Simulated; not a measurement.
# In2O3 (R-3c): H_O, q = 0

How does the lattice of In2O3 (R-3c) respond to H_O at charge 0, and which states lie at the filling edge? The model is a cell of 80 host atoms with 1 O taken out and 1 H put in.

Program: an electronic-structure code. Level of theory: plane-wave PAW DFT, r2SCAN; relaxation and single points of a defect supercell. Results are calculated unless marked as measured.

### 1. Set-up

The cell holds 80 atoms: 32 In, 47 O and 1 H. Its edges and angles: a = 11.607 Å, b = 11.607 Å, c = 11.607 Å, α = 56.7°, β = 56.7°, γ = 56.7°. It derives from In2O3 (space group R-3c). Nearest the centre at fractional (0.523, 0.375, 0.727): H55 at 0.00 Å, In74 at 2.13 Å, In53 at 2.13 Å, In12 at 2.26 Å, In11 at 2.26 Å, O6 at 2.83 Å, O37 at 2.83 Å, O38 at 2.95 Å.

Screening for the image-charge correction: ε∞ = (5.22, 5.22, 4.98), ε0 = (12.14, 12.14, 15.15), computed on the host (DFPT, PBEsol, on the r2SCAN cell), and a cell off the functional's own equilibrium shifts the ionic part.

The cell's shortest repeat is 11.0 Å.

The run is spin-polarised, with the moment locked to 1 μB.

### 2. Relaxing the atoms, r2SCAN

Each atom starts 0.05 Å or so off its site in a random direction: a symmetric start keeps its symmetry, and would miss off-centre moves and Jahn–Teller distortions. Forces are taken at one point at (¼, ¼, ¼). The electron count is odd, so at least one spin is unpaired; this run locks the moment at 1 μB.

File q0_M1.relax/input.yaml:

```yaml
crystal:
  lattice:
    - [5.50869548, 3.18044685, 9.70899349]
    - [-5.50869548, 3.18044685, 9.70899349]
    - [0.0, -6.36089361, 9.70899352]
  atoms:
    - { symbol: In, position: [0.32146711, 0.32146711, 0.32146711] }
    - { symbol: In, position: [0.42853289, 0.42853289, 0.42853289] }
    - { symbol: In, position: [0.17853289, 0.17853289, 0.17853289] }
    - { symbol: In, position: [0.07146711, 0.07146711, 0.07146711] }
    - { symbol: O, position: [0.02329444, 0.375, 0.22670556] }
    - { symbol: O, position: [0.375, 0.22670556, 0.02329444] }
    - { symbol: O, position: [0.22670556, 0.02329444, 0.375] }
    - { symbol: O, position: [0.47670556, 0.125, 0.27329444] }
    - { symbol: O, position: [0.27329444, 0.47670556, 0.125] }
    - { symbol: O, position: [0.125, 0.27329444, 0.47670556] }
    - { symbol: In, position: [0.32146711, 0.32146711, 0.82146711] }
    - { symbol: In, position: [0.42853289, 0.42853289, 0.92853289] }
    - { symbol: In, position: [0.17853289, 0.17853289, 0.67853289] }
    - { symbol: In, position: [0.07146711, 0.07146711, 0.57146711] }
    - { symbol: O, position: [0.02329444, 0.375, 0.72670556] }
    - { symbol: O, position: [0.375, 0.22670556, 0.52329444] }
    - { symbol: O, position: [0.22670556, 0.02329444, 0.875] }
    - { symbol: O, position: [0.47670556, 0.125, 0.77329444] }
    - { symbol: O, position: [0.27329444, 0.47670556, 0.625] }
    - { symbol: O, position: [0.125, 0.27329444, 0.97670556] }
    - { symbol: In, position: [0.32146711, 0.82146711, 0.32146711] }
    - { symbol: In, position: [0.42853289, 0.92853289, 0.42853289] }
    - { symbol: In, position: [0.17853289, 0.67853289, 0.17853289] }
    - { symbol: In, position: [0.07146711, 0.57146711, 0.07146711] }
    - { symbol: O, position: [0.02329444, 0.875, 0.22670556] }
    - { symbol: O, position: [0.375, 0.72670556, 0.02329444] }
    - { symbol: O, position: [0.22670556, 0.52329444, 0.375] }
    - { symbol: O, position: [0.47670556, 0.625, 0.27329444] }
    - { symbol: O, position: [0.27329444, 0.97670556, 0.125] }
    - { symbol: O, position: [0.125, 0.77329444, 0.47670556] }
    - { symbol: In, position: [0.32146711, 0.82146711, 0.82146711] }
    - { symbol: In, position: [0.42853289, 0.92853289, 0.92853289] }
    - { symbol: In, position: [0.17853289, 0.67853289, 0.67853289] }
    - { symbol: In, position: [0.07146711, 0.57146711, 0.57146711] }
    - { symbol: O, position: [0.02329444, 0.875, 0.72670556] }
    - { symbol: O, position: [0.375, 0.72670556, 0.52329444] }
    - { symbol: O, position: [0.22670556, 0.52329444, 0.875] }
    - { symbol: O, position: [0.47670556, 0.625, 0.77329444] }
    - { symbol: O, position: [0.27329444, 0.97670556, 0.625] }
    - { symbol: O, position: [0.125, 0.77329444, 0.97670556] }
    - { symbol: In, position: [0.82146711, 0.32146711, 0.32146711] }
    - { symbol: In, position: [0.92853289, 0.42853289, 0.42853289] }
    - { symbol: In, position: [0.67853289, 0.17853289, 0.17853289] }
    - { symbol: In, position: [0.57146711, 0.07146711, 0.07146711] }
    - { symbol: O, position: [0.52329444, 0.375, 0.22670556] }
    - { symbol: O, position: [0.875, 0.22670556, 0.02329444] }
    - { symbol: O, position: [0.72670556, 0.02329444, 0.375] }
    - { symbol: O, position: [0.97670556, 0.125, 0.27329444] }
    - { symbol: O, position: [0.77329444, 0.47670556, 0.125] }
    - { symbol: O, position: [0.625, 0.27329444, 0.47670556] }
    - { symbol: In, position: [0.82146711, 0.32146711, 0.82146711] }
    - { symbol: In, position: [0.92853289, 0.42853289, 0.92853289] }
    - { symbol: In, position: [0.67853289, 0.17853289, 0.67853289] }
    - { symbol: In, position: [0.57146711, 0.07146711, 0.57146711] }
    - { symbol: H, position: [0.52329444, 0.375, 0.72670556] }
    - { symbol: O, position: [0.875, 0.22670556, 0.52329444] }
    - { symbol: O, position: [0.72670556, 0.02329444, 0.875] }
    - { symbol: O, position: [0.97670556, 0.125, 0.77329444] }
    - { symbol: O, position: [0.77329444, 0.47670556, 0.625] }
    - { symbol: O, position: [0.625, 0.27329444, 0.97670556] }
    - { symbol: In, position: [0.82146711, 0.82146711, 0.32146711] }
    - { symbol: In, position: [0.92853289, 0.92853289, 0.42853289] }
    - { symbol: In, position: [0.67853289, 0.67853289, 0.17853289] }
    - { symbol: In, position: [0.57146711, 0.57146711, 0.07146711] }
    - { symbol: O, position: [0.52329444, 0.875, 0.22670556] }
    - { symbol: O, position: [0.875, 0.72670556, 0.02329444] }
    - { symbol: O, position: [0.72670556, 0.52329444, 0.375] }
    - { symbol: O, position: [0.97670556, 0.625, 0.27329444] }
    - { symbol: O, position: [0.77329444, 0.97670556, 0.125] }
    - { symbol: O, position: [0.625, 0.77329444, 0.47670556] }
    - { symbol: In, position: [0.82146711, 0.82146711, 0.82146711] }
    - { symbol: In, position: [0.92853289, 0.92853289, 0.92853289] }
    - { symbol: In, position: [0.67853289, 0.67853289, 0.67853289] }
    - { symbol: In, position: [0.57146711, 0.57146711, 0.57146711] }
    - { symbol: O, position: [0.52329444, 0.875, 0.72670556] }
    - { symbol: O, position: [0.875, 0.72670556, 0.52329444] }
    - { symbol: O, position: [0.72670556, 0.52329444, 0.875] }
    - { symbol: O, position: [0.97670556, 0.625, 0.77329444] }
    - { symbol: O, position: [0.77329444, 0.97670556, 0.625] }
    - { symbol: O, position: [0.625, 0.77329444, 0.97670556] }
  host:
    repeats: [2, 2, 2]
    atoms:
      - { symbol: In, position: [0.64293421, 0.64293421, 0.64293421] }
      - { symbol: In, position: [0.85706579, 0.85706579, 0.85706579] }
      # ... 8 more atoms of the perfect host
basis:
  ecutwfc: 500
  xc_grid: 2
hamiltonian:
  xc: r2scan
  pseudopotentials: { kind: paw, paw: { folder: soft_1 } }
kpoints:
  mp_grid: { grid: [1, 1, 1], shift: [0.25, 0.25, 0.25] }
magnetization:
  spin_polarized: true
  initial_magnetization: 1
  spin_locking: { lock_magnetization: hard }
scf:
  occupations: { method: fixed }
  max_iter: 100
output:
  forces: true
  charged_corrections:
    epsilon: [5.22, 5.22, 4.98]
    static_epsilon: [12.14, 12.14, 15.15]
    defect_position: [0.523294, 0.375, 0.726706]
relax:
  f_tol: 0.02
  max_steps: 80
  random_displacement: { amplitude: 0.05, seed: 8676 }
checkpoint:
  write: "../q0_M1.relax.run"
  compress: false
  write_wavefunctions: true
  write_every: 100000
```

The run is started by

```sh
$ dft run input.yaml --threads 4 --pin off --max-ram 15073MiB --backend cpu --events-out ev --progress --plain --runs-dir out
```

Numbers of over 12 decimals in the logs are rounded to 6 here.

The log of the run:

```text
[... repeated set-up lines and file paths are left out, and long positions are rounded to six places ...]
Warning: This run holds its total moment fixed (magnetization.spin_locking.lock_magnetization: hard) and mixes its density by anderson or broyden (scf.mixing.algorithm, typed or taken by auto). [...]
Engine: dft, aarch64-unknown-linux-gnu
Pseudopotentials: kind: paw
Pseudopotential: In, paw, valence charge 13, recommended cutoff 500 eV (meta_gga), soft_1/In.paw
Pseudopotential: O, paw, valence charge 6, recommended cutoff 500 eV (meta_gga), soft_1/O.paw
Pseudopotential: H, paw, valence charge 1, recommended cutoff 500 eV (meta_gga), soft_1/H.paw
Functional definition: r2SCAN
  parameter k0 = 0.174
  parameter k1 = 0.065
  parameter a1 = 4.9479
  exchange = r2scan_x(k0 = k0, k1 = k1, a1 = a1)
  correlation = r2scan_c
Crystal: 80 atoms, lattice volume = 1020.616 Å³
Basis set: ecut = 500 eV, 25859 PW (Γ), exchange–correlation on 180×180×180 points (8 copies of the dense FFT grid, shifted against one another)
Bands: 430, of which v1, the nominal top of the filled ones, is band 350 counted from 1 (349 counted from 0)
Symmetry: 1 space group operations
k-points: 1
Non-local potential: In, projectors of the file, l = 0: 2, l = 1: 2, l = 2: 2, l = 3: 1
Non-local potential: O, projectors of the file, l = 0: 2, l = 1: 2, l = 2: 1
Non-local potential: H, projectors of the file, l = 0: 2, l = 1: 1
PAW form: soft (Blöchl's): semilocal exchange-correlation on the pseudo side does not see the compensation charge
PAW frozen core: In, regenerated for the run's functional (the file was generated under x = pbe(κ = 0.804, μ = 0.219515), c = pbe(β = 0.066725))
PAW frozen core: O, regenerated for the run's functional (the file was generated under x = pbe(κ = 0.804, μ = 0.219515), c = pbe(β = 0.066725))
PAW one-centre angular grid: In, 590 points (default); XC on 160 Gauss nodes
PAW one-centre angular grid: O, 302 points (default); XC on 160 Gauss nodes
PAW one-centre angular grid: H, 302 points (default); XC on 160 Gauss nodes
Initial density: superposition of atomic densities (chi_scale 0.1, normalization cell, long waves kept (reshape's long-wave potential 0.31 eV rms))
Starting moments: Σ|m| = 1 μB on 80 of 80 sites
Initial wavefunctions: pseudopotential atomic-orbital guess
Functional: x = r2scan, c = r2scan; τ floored in thin density (d = 2e-4 eV/Å³)
SCF iter   1: F=—  HF=-206342.881062 eV  |F-HF|=—  |Δ(HF+E_count)|=         —  Δρ=3.69e-2 (↑3.58e-2 ↓3.69e-2)  dr2=3.96e1  dr2_τ=8.80e-1  dr2_m=4.20e-3  M=1.000 μB ∫|m|=1.015 μB  β_m=1.20  ethr=3.10e-3  ⟨swp⟩=5.0  Hψ=2486  notcnv=0  defer=154
preconditioner: auto → Resta (q_TF=auto, 2.561 Å⁻¹)  ε∞=4.0  [insulator: Δε(μ)=1.034 eV  Ē_g=17.760 eV  n_scr=294 (ndim 8)  ℏωp=30.7 eV  f_vac=0.000  ε∞_Penn≈4.0]
spin=Collinear: Resta preconditioning applied to the charge; magnetization (m = ρ↑ − ρ↓) channel mixes plain (no charge-response kernel on spin).
SCF iter   2: F=—  HF=-206339.903229 eV  |F-HF|=—  |Δ(HF+E_count)|=    2.98e0  Δρ=2.57e-2 (↑2.57e-2 ↓2.56e-2)  dr2=1.91e1  dr2_τ=1.13e-1  dr2_m=8.16e-5  M=1.000 μB ∫|m|=1.062 μB  β_m=1.20  ethr=3.10e-3  ⟨swp⟩=2.0  Hψ=940  notcnv=0  defer=155  κ⁻¹=1.0e0(r=1)
SCF iter   3: F=—  HF=-206337.703747 eV  |F-HF|=—  |Δ(HF+E_count)|=    2.20e0  Δρ=8.65e-3 (↑8.52e-3 ↓8.65e-3)  dr2=1.93e0  dr2_τ=2.66e-2  dr2_m=2.55e-4  M=1.000 μB ∫|m|=1.089 μB  β_m=1.20  ethr=2.74e-3  ⟨swp⟩=2.0  Hψ=1282  notcnv=0  defer=154  κ⁻¹=7.6e-2(r=2)
SCF iter   4: F=—  HF=-206337.533886 eV  |F-HF|=—  |Δ(HF+E_count)|=   1.70e-1  Δρ=4.16e-3 (↑4.15e-3 ↓4.16e-3)  dr2=3.67e-1  dr2_τ=8.45e-3  dr2_m=4.45e-5  M=1.000 μB ∫|m|=1.089 μB  β_m=1.20  ethr=2.76e-4  ⟨swp⟩=2.0  Hψ=1428  notcnv=0  defer=157  κ⁻¹=5.7e-3(r=3)
SCF iter   5: F=—  HF=-206337.640083 eV  |F-HF|=—  |Δ(HF+E_count)|=   1.06e-1  Δρ=1.11e-3 (↑1.11e-3 ↓1.03e-3)  dr2=4.31e-2  dr2_τ=4.44e-4  dr2_m=1.02e-4  M=1.000 μB ∫|m|=1.084 μB  β_m=1.20  ethr=5.25e-5  ⟨swp⟩=2.0  Hψ=996  notcnv=0  defer=157  κ⁻¹=3.0e-4(r=4)
SCF iter   6: F=—  HF=-206337.653908 eV  |F-HF|=—  |Δ(HF+E_count)|=   1.38e-2  Δρ=6.82e-4 (↑5.66e-4 ↓6.82e-4)  dr2=9.25e-3  dr2_τ=1.21e-4  dr2_m=1.17e-4  M=1.000 μB ∫|m|=1.088 μB  β_m=1.20  ethr=6.16e-6  ⟨swp⟩=2.0  Hψ=996  notcnv=0  defer=157  κ⁻¹=1.7e-4(r=5)
SCF iter   7: F=—  HF=-206337.655585 eV  |F-HF|=—  |Δ(HF+E_count)|=   1.68e-3  Δρ=2.61e-4 (↑2.61e-4 ↓2.56e-4)  dr2=2.02e-3  dr2_τ=2.80e-5  dr2_m=7.59e-6  M=1.000 μB ∫|m|=1.085 μB  β_m=1.20  ethr=1.32e-6  ⟨swp⟩=2.5  Hψ=1232  notcnv=0  defer=157  κ⁻¹=4.4e-5(r=6)
SCF iter   8: F=—  HF=-206337.655384 eV  |F-HF|=—  |Δ(HF+E_count)|=   2.02e-4  Δρ=1.01e-4 (↑1.01e-4 ↓8.71e-5)  dr2=3.18e-4  dr2_τ=6.05e-6  dr2_m=2.88e-6  M=1.000 μB ∫|m|=1.085 μB  β_m=1.20  ethr=2.89e-7  ⟨swp⟩=2.0  Hψ=1283  notcnv=0  defer=157  κ⁻¹=1.0e-5(r=7)
SCF iter   9: F=—  HF=-206337.655603 eV  |F-HF|=—  |Δ(HF+E_count)|=   2.20e-4  Δρ=4.58e-5 (↑4.58e-5 ↓4.50e-5)  dr2=5.89e-5  dr2_τ=1.29e-6  dr2_m=1.55e-7  M=1.000 μB ∫|m|=1.085 μB  β_m=1.20  ethr=4.55e-8  ⟨swp⟩=2.0  Hψ=1284  notcnv=0  defer=157  κ⁻¹=1.7e-6(r=8)
[...]
relax step   3: F+E_penalty+E_count = -206339.27357618 eV  Δ(F+E_penalty+E_count) = -2.260e-1 eV  max|allowed force component| = 2.461e-1 eV/Å  Δτ_max = 0.1675 Å  (7 SCF iters, dr2 threshold 2.03e-5 eV, accepted)
relax step   4: F+E_penalty+E_count = -206339.32959455 eV  Δ(F+E_penalty+E_count) = -5.602e-2 eV  max|allowed force component| = 1.042e-1 eV/Å  Δτ_max = 0.0885 Å  (7 SCF iters, dr2 threshold 7.95e-6 eV, accepted)
relax step   5: F+E_penalty+E_count = -206339.34531204 eV  Δ(F+E_penalty+E_count) = -1.572e-2 eV  max|allowed force component| = 3.132e-2 eV/Å  Δτ_max = 0.0458 Å  (8 SCF iters, dr2 threshold 1.95e-6 eV, accepted)
[...]
relax step   6: F+E_penalty+E_count = -206339.34591566 eV  Δ(F+E_penalty+E_count) = -6.036e-4 eV  max|allowed force component| = 3.271e-3 eV/Å  Δτ_max = 0.0059 Å  (8 SCF iters, accepted)
NSCF: frozen V_eff on 1 k-points
the band table was solved once a step of the walk had ended and its energy, with any forces and stress, was formed, with the checks that follow a solve (3326 applications of the Hamiltonian). They found nothing against the state; [...]
iter 1 solved again at ethr=3.40e-12 eV; its pass at ethr=3.10e-3 eV (dr2=2.38e-8 eV) is discarded
SCF iter   1: F=—  HF=-206339.345916 eV  |F-HF|=—  |Δ(HF+E_count)|=         —  Δρ=1.07e-6 (↑1.07e-6 ↓1.03e-6)  dr2=2.37e-8  dr2_τ=4.02e-10  dr2_m=3.02e-10  M=1.000 μB ∫|m|=1.089 μB  β_m=1.20  ethr=3.40e-12  ⟨swp⟩=3.0  Hψ=3103  notcnv=0
SCF iter   2: F=-206339.345916 eV  HF=-206339.345916 eV  |F-HF|=2.83e-8  |Δ(HF+E_count)|=   2.66e-8  Δρ=8.00e-7 (↑7.93e-7 ↓8.00e-7)  dr2=1.51e-8  dr2_τ=2.23e-10  dr2_m=1.47e-11  M=1.000 μB ∫|m|=1.089 μB  ethr=3.39e-12  ⟨swp⟩=2.0  Hψ=1567  notcnv=0
SCF 7 converged in 2 iterations: F = -206339.345916 eV  dr2 = 1.51e-8
NSCF: frozen V_eff on 1 k-points
the band table was solved once a step of the walk had ended and its energy, with any forces and stress, was formed, with the checks that follow a solve (2374 applications of the Hamiltonian). They found nothing against the state; [...]
SCF converged after 2 iterations
Stability not checked: this state was not tested for a lower state beside it, because the mixer in use, unlike msr1, does not test its closes by its own steps (another_mixer; see scf.mixing.algorithm and scf.lower_state_search)
Magnetization: 1.0000 μB (350.0000 up, 349.0000 down)
Absolute magnetization: 1.0594 μB (∫|ρ↑−ρ↓|, with the PAW one-centre terms)
Spin contamination: 0.0002 ħ² per cell (⟨S²⟩ above its minimum at these occupations)
Per-site moments (μB) at R_I (Å): [(0.0043547, 0.875698), (0.00448647, 0.877194), (0.00383866, 0.875265), [... 77 left out ...]
Free energy (F): -206339.345916 eV
Harris-Foulkes:  -206339.345916 eV  (|F-HF|=2.83e-8)
Internal energy: -206339.345916 eV  (E = F + TS)
E sigma→0 (E₀):  -206339.345916 eV
Fermi energy:    10.774278 (↑ 10.774278, ↓ 8.417383) eV
--- Per-component energies (eV) ---
  E_band       = -258.105945
  E_kinetic    = 15050.840611
  E_local      = -45290.645318  (includes V_loc(G=0)·N_el)
  E_nonlocal   = 13006.854596
  E_hartree    = 17881.354479
  E_xc         = -7505.538168
  E_vxc        = -7764.459396  (∫ρ·V_xc dr)
  E_paw        = -143446.008071  (= ΣΔE_a)
  E_vpaw       = -11523.813879  (= ΣTr[D̂ρ^β])
  E_aug_tail   = 0.009150  (compensation charges beyond the density's cutoff)
  E_vtau       = 500.399652  (kinetic-family band-sum trace: ∫τ·v_τ [+ j·A + Jᵃ·Aᵃ] dr)
  E_ewald      = -56065.609548
  E_core_change = 29.396354  (= ΣΔE_core)
  E_smearing   = -0.000000  (= −TS)
  E_closure    = -0.000000  (closes the sum)
  Σ components = -206339.345916   (vs F -206339.345916, Δ=0.00e0)
--- Forces (eV/Å), atoms counted from 1 ---
  atom   1  In     0.00010409     0.00028187    -0.00050810
  atom   2  In    -0.00072292     0.00045584     0.00117888
  [... 3 atoms left out ...]
  atom   6  O     -0.00009792    -0.00096125    -0.00064746
  [... 4 atoms left out ...]
  atom  11  In    -0.00165607    -0.00159855     0.00090749
  atom  12  In    -0.00038443    -0.00035826    -0.00045616
  [... 5 atoms left out ...]
  atom  18  O      0.00041051     0.00004779    -0.00221996
  [... 18 atoms left out ...]
  atom  37  O     -0.00120934    -0.00051729    -0.00070067
  atom  38  O     -0.00053758     0.00050253     0.00284703
  [... 14 atoms left out ...]
  atom  53  In     0.00327369     0.00000281    -0.00072171
  [... 1 atom left out ...]
  atom  55  H     -0.00070761    -0.00030614     0.00122345
  [... 3 atoms left out ...]
  atom  59  O      0.00034426     0.00077277     0.00114487
  [... 14 atoms left out ...]
  atom  74  In    -0.00112664     0.00143585     0.00116127
  [... 6 atoms left out ...]
  max |Σ_I F_I| component: 5.09e-4 eV/Å
--- Band table (eV) ---
  k-point 0 ↑: bands = ["-10.0149", "-9.7483", "-9.6806", "-9.6494", [... 422 left out ...] "19.6303", "19.7372", "19.7997", "19.8188"]
  k-point 0 ↓: bands = ["-9.9998", "-9.7333", "-9.6664", "-9.6339", [... 422 left out ...] "19.6701", "19.7681", "19.8325", "19.8498"]
--- Relaxed structure (6 steps of the walk, 6 accepted, 0 SCFs on fresh bases) ---
  F+E_penalty+E_count = -206339.34591566 eV   max|allowed force component| = 3.271e-3 eV/Å
  atoms:
    - { symbol: In, position: [0.320796, 0.319965, 0.325719] }
    - { symbol: In, position: [0.429748, 0.428329, 0.427853] }
    [... 3 atoms left out ...]
    - { symbol: O, position: [0.378687, 0.231166, 0.013752] }
    [... 4 atoms left out ...]
    - { symbol: In, position: [0.310100, 0.318157, 0.827317] }
    - { symbol: In, position: [0.423126, 0.431216, 0.940372] }
    [... 5 atoms left out ...]
    - { symbol: O, position: [0.476616, 0.129370, 0.773048] }
    [... 18 atoms left out ...]
    - { symbol: O, position: [0.236712, 0.518214, 0.871775] }
    - { symbol: O, position: [0.477415, 0.619990, 0.773831] }
    [... 14 atoms left out ...]
    - { symbol: In, position: [0.681099, 0.175439, 0.675514] }
    [... 1 atom left out ...]
    - { symbol: H, position: [0.550177, 0.374676, 0.700234] }
    [... 3 atoms left out ...]
    - { symbol: O, position: [0.773410, 0.476543, 0.624653] }
    [... 14 atoms left out ...]
    - { symbol: In, position: [0.574946, 0.573961, 0.569337] }
    [... 6 atoms left out ...]
```

Wall time 8.1 min (4 threads of Arm Neoverse V2, shared host); peak memory 6.6 GiB; 32 min of CPU time.

The steps of the relaxation:

```csv
step,energy less that of the first step (eV),largest force component (eV/Å)
1,0.0000,1.5718
2,-1.3920,0.5696
3,-1.6180,0.2461
4,-1.6740,0.1042
5,-1.6897,0.0313
6,-1.6903,0.0033
```

The atoms that moved most (Å, from the sites as typed, ahead of the random displacement, the mean shift of all atoms taken out):

```csv
atom,dx,dy,dz,length
H55,0.145,0.251,-0.001,0.290
In12,-0.050,-0.086,0.087,0.132
In11,-0.049,-0.086,-0.087,0.132
O37,0.078,0.034,0.015,0.087
O6,-0.009,0.085,-0.015,0.087
O9,-0.031,-0.065,0.007,0.073
O20,-0.041,-0.059,-0.007,0.073
O60,-0.019,0.037,-0.052,0.067
```

The largest force component ends at 0.0033 eV/Å, within the tolerance of 0.02 eV/Å. The energy fell by 1.69 eV, counted from the randomly displaced start.

Neighbours of H55 at the end:

```csv
atom,distance (Å)
In53,2.032
In74,2.032
In11,2.608
In12,2.608
O50,2.933
O59,2.934
O18,2.964
O38,2.964
O37,3.000
O6,3.000
```

[end of part 1 of 2]

[Logs are printed without paths, hosts, clocks, repeated set-up lines and the standing remarks that a program may print on its own settings, such as how far it seeks lower states.]

[Hosts, paths, dates, database ids (printed as entryN), source tags and the programs' standing remarks are cut or masked in the printed files.]

[A defect's name tells the site on which it was built; relaxed atoms can leave that site.]

[For some hosts the program warned that the k-mesh of the response run may be too coarse for force constants and the static dielectric constant; such warnings are not shown here.]
